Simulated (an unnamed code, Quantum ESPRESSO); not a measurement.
**HoAu (Pm-3m): what goes wrong in a phonon run**

What do faulty inputs do to a phonon run on HoAu (Pm-3m)?

Main program and level: Quantum ESPRESSO 7.5; DFT PBEsol, scalar-relativistic, plane waves, PseudoDojo norm-conserving, 4f in core pseudopotentials.

### 1. Starting point

It takes space group Pm-3m (No. 221, cubic). The conventional cell has a = 3.520 Å, b = 3.520 Å, c = 3.520 Å, α = 90.00°, β = 90.00°, γ = 90.00°. Nearest to Ho lie 8 Au at 3.05 Å. Nearest to Au lie 8 Ho at 3.05 Å. Farther neighbours are not listed.

### 2. Ground state

The response is built on this ground state, so it is converged far tighter than an energy would need. Occupations are smeared.

Contents of scf.in:

```
 &control
    calculation='scf',
    prefix='x',
    outdir='./tmp',
    pseudo_dir='./pseudo',
    tprnfor=.true.,
    tstress=.true.,
 /
 &system
    ibrav=0,
    nat=2,
    ntyp=2,
    ecutwfc=64.0,
    input_dft='pbesol',
    occupations='smearing',
    smearing='mv',
    degauss=0.02,
 /
 &electrons
    conv_thr=1.0d-12,
    mixing_beta=0.7,
    electron_maxstep=100,
 /
ATOMIC_SPECIES
 Ho    164.9303  Ho.upf
 Au    196.9666  Au.upf
CELL_PARAMETERS angstrom
     3.519703586    0.000000000    0.000000000
     0.000000000    3.519703586    0.000000000
     0.000000000    0.000000000    3.519703586
ATOMIC_POSITIONS crystal
 Ho     0.500000000   0.500000000   0.500000000
 Au     0.000000000   0.000000000   0.000000000
K_POINTS automatic
 10 10 10 0 0 0
```

Run with:

```console
> OMP_NUM_THREADS=1 mpirun -n 4 pw.x -nk 4 -in scf.in > scf.out
```

Output:

```text
[banners, grids, parts of the stress and lines that vanish by symmetry left out]
Program PWSCF v.7.5
     IMPORTANT: XC functional enforced from input :
     Exchange-correlation= PBESOL
                           (   1   4  10   8   0   0   0)
[...]
kinetic-energy cutoff     =      64.0000  Ry
     charge density cutoff     =     256.0000  Ry
     scf convergence threshold =      1.0E-12
[...]
Exchange-correlation= PBESOL
                           (   1   4  10   8   0   0   0)
[...]
48 Sym. Ops., with inversion, found
[...]
number of k points=    56  Marzari-Vanderbilt smearing, width (Ry)=  0.0200
[...]
End of self-consistent calculation
[...]
the Fermi energy is    15.7699 ev
!    total energy              =    -383.07779461 Ry
[...]
convergence has been achieved in  12 iterations
[...]
atom    1 type  1   force =     0.00000000    0.00000000    0.00000000
     atom    2 type  2   force =     0.00000000    0.00000000    0.00000000
     Total force =     0.000000     Total SCF correction =     0.000000
[...]
total   stress  (Ry/bohr**3)                   (kbar)     P=       -1.24
[...]
XML data file, charge density, pseudopotentials, collected wavefunctions

   JOB DONE.
```

It took 11 s on 4 MPI ranks of Intel Xeon 6975P-C (Granite Rapids), shared host.

Numbers from this step:

```
volume per atom   : 21.80 Å³
pressure          : -0.124 GPa
gap on the k-mesh : 0 eV
```

The cell stands at -0.12 GPa, close enough for phonons.

### 3. Zone-centre response

At q = 0 one unit cell holds all displacements; symmetry groups them into irreducible representations that are solved one by one. With smeared occupations no response to a homogeneous field can be asked.

Contents of ph.in:

```
phonons
 &inputph
    prefix='x',
    outdir='./tmp',
    fildyn='g.dyn',
    tr2_ph=1.0d-18,
    alpha_mix(1)=0.4,
    nmix_ph=8,
 /
0.000000000 0.000000000 0.000000000
```

Run with:

```console
> OMP_NUM_THREADS=1 mpirun -n 4 ph.x -nk 4 -in ph.in > ph.out
```

Output:

```text
[banners, grids, parts of the stress and lines that vanish by symmetry left out]
[banner, memory and clock lines left out]
Program PHONON v.7.5

     ./tmp/x.save/

     IMPORTANT: XC functional enforced from input :
     Exchange-correlation= PBESOL
                           (   1   4  10   8   0   0   0)
     Any further DFT definition will be discarded
     Please, verify this is what you really want

     G-vector sticks info

     Reading collected, re-writing distributed wavefunctions in ./tmp/

     Number and degeneracy of irreps per q-point
       N         xq(1)         xq(2)         xq(3)   N irreps
       1   0.000000000   0.000000000   0.000000000       2
        3   3

     Calculation of q =    0.0000000   0.0000000   0.0000000

     phonons

     bravais-lattice index     =            0
     lattice parameter (alat)  =       6.6513  a.u.
     unit-cell volume          =     294.2489 (a.u.)^3
     number of atoms/cell      =            2
     number of atomic types    =            2
     kinetic-energy cut-off    =      64.0000  Ry
     charge density cut-off    =     256.0000  Ry
     convergence threshold     =      1.0E-18
     beta                      =       0.4000
     number of iterations used =            8
     Exchange-correlation= PBESOL
                           (   1   4  10   8   0   0   0)

     celldm(1)=    6.65128  celldm(2)=    0.00000  celldm(3)=    0.00000
     celldm(4)=    0.00000  celldm(5)=    0.00000  celldm(6)=    0.00000

     crystal axes: (cart. coord. in units of alat)
               a(1) = (  1.0000  0.0000  0.0000 )
               a(2) = (  0.0000  1.0000  0.0000 )
               a(3) = (  0.0000  0.0000  1.0000 )

     reciprocal axes: (cart. coord. in units 2 pi/alat)
               b(1) = (  1.0000  0.0000  0.0000 )
               b(2) = (  0.0000  1.0000  0.0000 )
               b(3) = (  0.0000  0.0000  1.0000 )

     Atoms inside the unit cell:

     Cartesian axes

     site n.  atom      mass           positions (alat units)
        1  Ho    164.9303   tau(    1) = (    0.50000    0.50000    0.50000  )
        2  Au    196.9666   tau(    2) = (    0.00000    0.00000    0.00000  )

     Computing dynamical matrix for
                    q = (   0.0000000   0.0000000   0.0000000 )

     49 Sym.Ops. (with q -> -q+G )

     G cutoff =  286.8733  (  20341 G-vectors)     FFT grid: ( 36, 36, 36)

     number of k points=    56  Marzari-Vanderbilt smearing, width (Ry)=  0.0200
                       cart. coord. in units 2pi/alat
        k(    1) = (   0.0000000   0.0000000   0.0000000), wk =   0.0020000
        k(    2) = (   0.0000000   0.0000000   0.1000000), wk =   0.0120000
        k(    3) = (   0.0000000   0.0000000   0.2000000), wk =   0.0120000
        [... further k-points left out ...]

     PseudoPot. # 1 for Ho read from file:
     ./pseudo/Ho.upf
     Pseudo is Norm-conserving + core correction, Zval = 11.0
     Using radial grid of 1866 points,  7 beta functions with:
                l(1) =   0
                l(2) =   0
                l(3) =   1
                l(4) =   1
                l(5) =   2
                l(6) =   2
                l(7) =   3

     PseudoPot. # 2 for Au read from file:
     ./pseudo/Au.upf
     Pseudo is Norm-conserving + core correction, Zval = 19.0
     Using radial grid of 1340 points,  7 beta functions with:
                l(1) =   0
                l(2) =   0
                l(3) =   1
                l(4) =   1
                l(5) =   2
                l(6) =   2
                l(7) =   3

     Mode symmetry, O_h (m-3m)  point group:

     Atomic displacements:
     There are    2 irreducible representations

     Representation     1      3 modes -  To be done

     Representation     2      3 modes -  To be done

     Alpha used in Ewald sum =   2.4000

     Representation #   1 modes #   1   2   3

     Self-consistent Calculation
      thresh= 1.000E-02 alpha_mix =  0.400 |ddv_scf|^2 =  1.417E-05
      thresh= 3.764E-04 alpha_mix =  0.400 |ddv_scf|^2 =  9.381E-08
      thresh= 3.063E-05 alpha_mix =  0.400 |ddv_scf|^2 =  1.323E-08
      thresh= 1.150E-05 alpha_mix =  0.400 |ddv_scf|^2 =  5.090E-10
      thresh= 2.256E-06 alpha_mix =  0.400 |ddv_scf|^2 =  4.056E-12
      thresh= 2.014E-07 alpha_mix =  0.400 |ddv_scf|^2 =  3.398E-13
      thresh= 5.830E-08 alpha_mix =  0.400 |ddv_scf|^2 =  8.239E-15
      thresh= 9.077E-09 alpha_mix =  0.400 |ddv_scf|^2 =  1.903E-16
      thresh= 1.379E-09 alpha_mix =  0.400 |ddv_scf|^2 =  7.617E-18
      thresh= 2.760E-10 alpha_mix =  0.400 |ddv_scf|^2 =  2.143E-19

     End of self-consistent calculation

     Convergence has been achieved

     Representation #   2 modes #   4   5   6

     Self-consistent Calculation
      thresh= 1.000E-02 alpha_mix =  0.400 |ddv_scf|^2 =  1.395E-06
      thresh= 1.181E-04 alpha_mix =  0.400 |ddv_scf|^2 =  5.214E-08
      thresh= 2.283E-05 alpha_mix =  0.400 |ddv_scf|^2 =  3.699E-09
      thresh= 6.082E-06 alpha_mix =  0.400 |ddv_scf|^2 =  2.083E-10
      thresh= 1.443E-06 alpha_mix =  0.400 |ddv_scf|^2 =  1.713E-12
      thresh= 1.309E-07 alpha_mix =  0.400 |ddv_scf|^2 =  1.158E-13
      thresh= 3.403E-08 alpha_mix =  0.400 |ddv_scf|^2 =  4.493E-15
      thresh= 6.703E-09 alpha_mix =  0.400 |ddv_scf|^2 =  2.461E-17
      thresh= 4.961E-10 alpha_mix =  0.400 |ddv_scf|^2 =  2.429E-18
      thresh= 1.559E-10 alpha_mix =  0.400 |ddv_scf|^2 =  1.142E-19

     End of self-consistent calculation

     Convergence has been achieved

     Number of q in the star =    1
     List of q in the star:
          1   0.000000000   0.000000000   0.000000000

     Diagonalizing the dynamical matrix

     q = (    0.000000000   0.000000000   0.000000000 )

 **************************************************************************
     freq (    1) =      -0.180292 [THz] =      -6.013888 [cm-1]
     freq (    2) =      -0.180292 [THz] =      -6.013888 [cm-1]
     freq (    3) =      -0.180292 [THz] =      -6.013888 [cm-1]
     freq (    4) =       2.615022 [THz] =      87.227741 [cm-1]
     freq (    5) =       2.615022 [THz] =      87.227741 [cm-1]
     freq (    6) =       2.615022 [THz] =      87.227741 [cm-1]
 **************************************************************************

     Mode symmetry, O_h (m-3m)  point group:

     freq (   1-   3) =         -6.0  [cm-1]   --> T_1u G_15  G_4- I
     freq (   4-   6) =         87.2  [cm-1]   --> T_1u G_15  G_4- I
```

Elapsed: 97 s, on 4 MPI ranks; 6.4 min of CPU time.

Numbers from this step:

```yaml
largest_acoustic_frequency_at_the_zone_centre_before_the_sum_rule: -6.01 cm⁻¹
highest_optical_zone_centre_mode_no_lo_to_term: 87.23 cm⁻¹
lowest_optical_zone_centre_mode: 87.23 cm⁻¹
```

The acoustic modes at Γ come out as far as 6.0 cm⁻¹ from zero, where they should vanish, a small numerical error.

### 4. Linear response at Γ: a prefix that no ground state has

A fault is put into the input on purpose.

It starts from a fresh copy of the ground state of step 2.

Contents of ph.in:

```
phonons
 &inputph
    prefix='y',
    outdir='./tmp',
    fildyn='b.dyn',
    tr2_ph=1.0d-18,
    alpha_mix(1)=0.4,
    nmix_ph=8,
 /
0.000000000 0.000000000 0.000000000
```

Output:

```text
[banner, memory and clock lines left out]
Program PHONON v.7.5

     ./tmp/y.save/
     Message from routine qexsd_readschema :
     xml data file ./tmp/y.save/data-file-schema.xml not found

 %%%%%%%%%%%%%%%%%%%%%%%%%%%%%%%%%%%%%%%%%%%%%%%%%%%%%%%%%%%%%%%%%%%%%%%%%%%%%%
     Error in routine read_xml_file (1):
     fatal error reading xml file
 %%%%%%%%%%%%%%%%%%%%%%%%%%%%%%%%%%%%%%%%%%%%%%%%%%%%%%%%%%%%%%%%%%%%%%%%%%%%%%

     stopping ...
[abort message of the MPI launcher left out]
[abort message of the MPI launcher left out]
```

Run time: 0.74 s. Hardware: 4 MPI ranks.

The program refused the input: “Error in routine read_xml_file (1): fatal error reading xml file”.

The fault: a prefix that no ground state has.

prefix and outdir have to be those of the pw.x run.

### 5. Results

```json
{
  "A prefix that no ground state has (ph.x)": "refused: Error in routine read_xml_file (1): fatal error reading xml file"
}
```

An error message ends the chain for a prefix that no ground state has.

[Host names and launcher messages were left out of these logs when they were recorded.]

[Logs are printed without paths, hosts, clocks, repeated set-up lines and the standing remarks that a program may print on its own settings, such as how far it seeks lower states.]

[Hosts, paths, dates, database ids (printed as entryN), source tags and the programs' standing remarks are cut or masked in the printed files.]
